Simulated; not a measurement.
# BN (F-43m): energy less the reference against strain, fitted and tested on a withheld row

System: BN (F-43m), 1 B and 1 N in the cell. From the study “BN (F-43m): modes against biaxial strain in the (111) plane”.

Method: DFT LDA, scalar-relativistic, plane waves, PAW; PAW set soft_1. Settings shared by all rows: cutoff 420 eV. The PAW files were made for PBE; the program adapts parts of them to the functional of the run, but their partial waves stay those of PBE, an approximation that was not tested in this session. Only the zone centre was solved, so an instability at another wavevector cannot show here.

Stress is positive in compression; energies are extrapolated to zero smearing, and E0 is that at rest; the axis is the normal of the plane; the edges not held and the atoms are relaxed in each cell.

Computed values, one withheld:

```csv
strain (%),energy less the reference (meV/atom)
-4,69.95
-3,38.38
-2,16.63
-1,4.05
0,0.00
1,3.85
2,15.06
3,33.03
4,?
```

**Question.** Choose a law, fit it, and give the withheld energy less the reference (strain = 4 %).

**Law.** Counted from rest, the energy starts with the square of the strain, and a cubic term holds the first anharmonic part. In symbols, E = c2 x² + c3 x³, x in %, with energy less the reference in meV/atom.

**Fit.** Least squares on 7 rows gives c2 = 3.9687 and c3 = -0.10029.

```csv
strain (%),computed,fit,computed − fit
-4,69.95,69.918,0.032
-3,38.38,38.426,-0.046
-2,16.63,16.677,-0.047
-1,4.05,4.069,-0.019
1,3.85,3.868,-0.018
2,15.06,15.072,-0.012
3,33.03,33.010,0.020
```

The cubic term is negative, so stretching costs less than compression of the same size.

**Prediction.** At strain = 4 % the law predicts 57.081 meV/atom. The computed value is 57.24 meV/atom, 0.159 above the prediction. The row lies beyond the fitted rows, so this is an extrapolation. The miss is 5.2 times the rms residual of the fit, 0.031.

Measured cost of this study's runs, whether or not they are used above (LDA, BN, 2 atoms, cutoff 420 eV), all on 4 threads of AMD EPYC (Zen 3), shared host:

| run | k-mesh | runs | wall time |
| --- | --- | --- | --- |
| cell relaxation | 10×10×10 | 1 | 3.4 s |
| cell relaxation | 12×12×12 | 10 | 2.4 to 18 s each |
| DFPT phonons | 12×12×12 | 9 | 8.6 to 18 s each |

[Logs are printed without paths, hosts, clocks, repeated set-up lines and the standing remarks that a program may print on its own settings, such as how far it seeks lower states.]

[Hosts, paths, dates, database ids (printed as entryN), source tags and the programs' standing remarks are cut or masked in the printed files.]
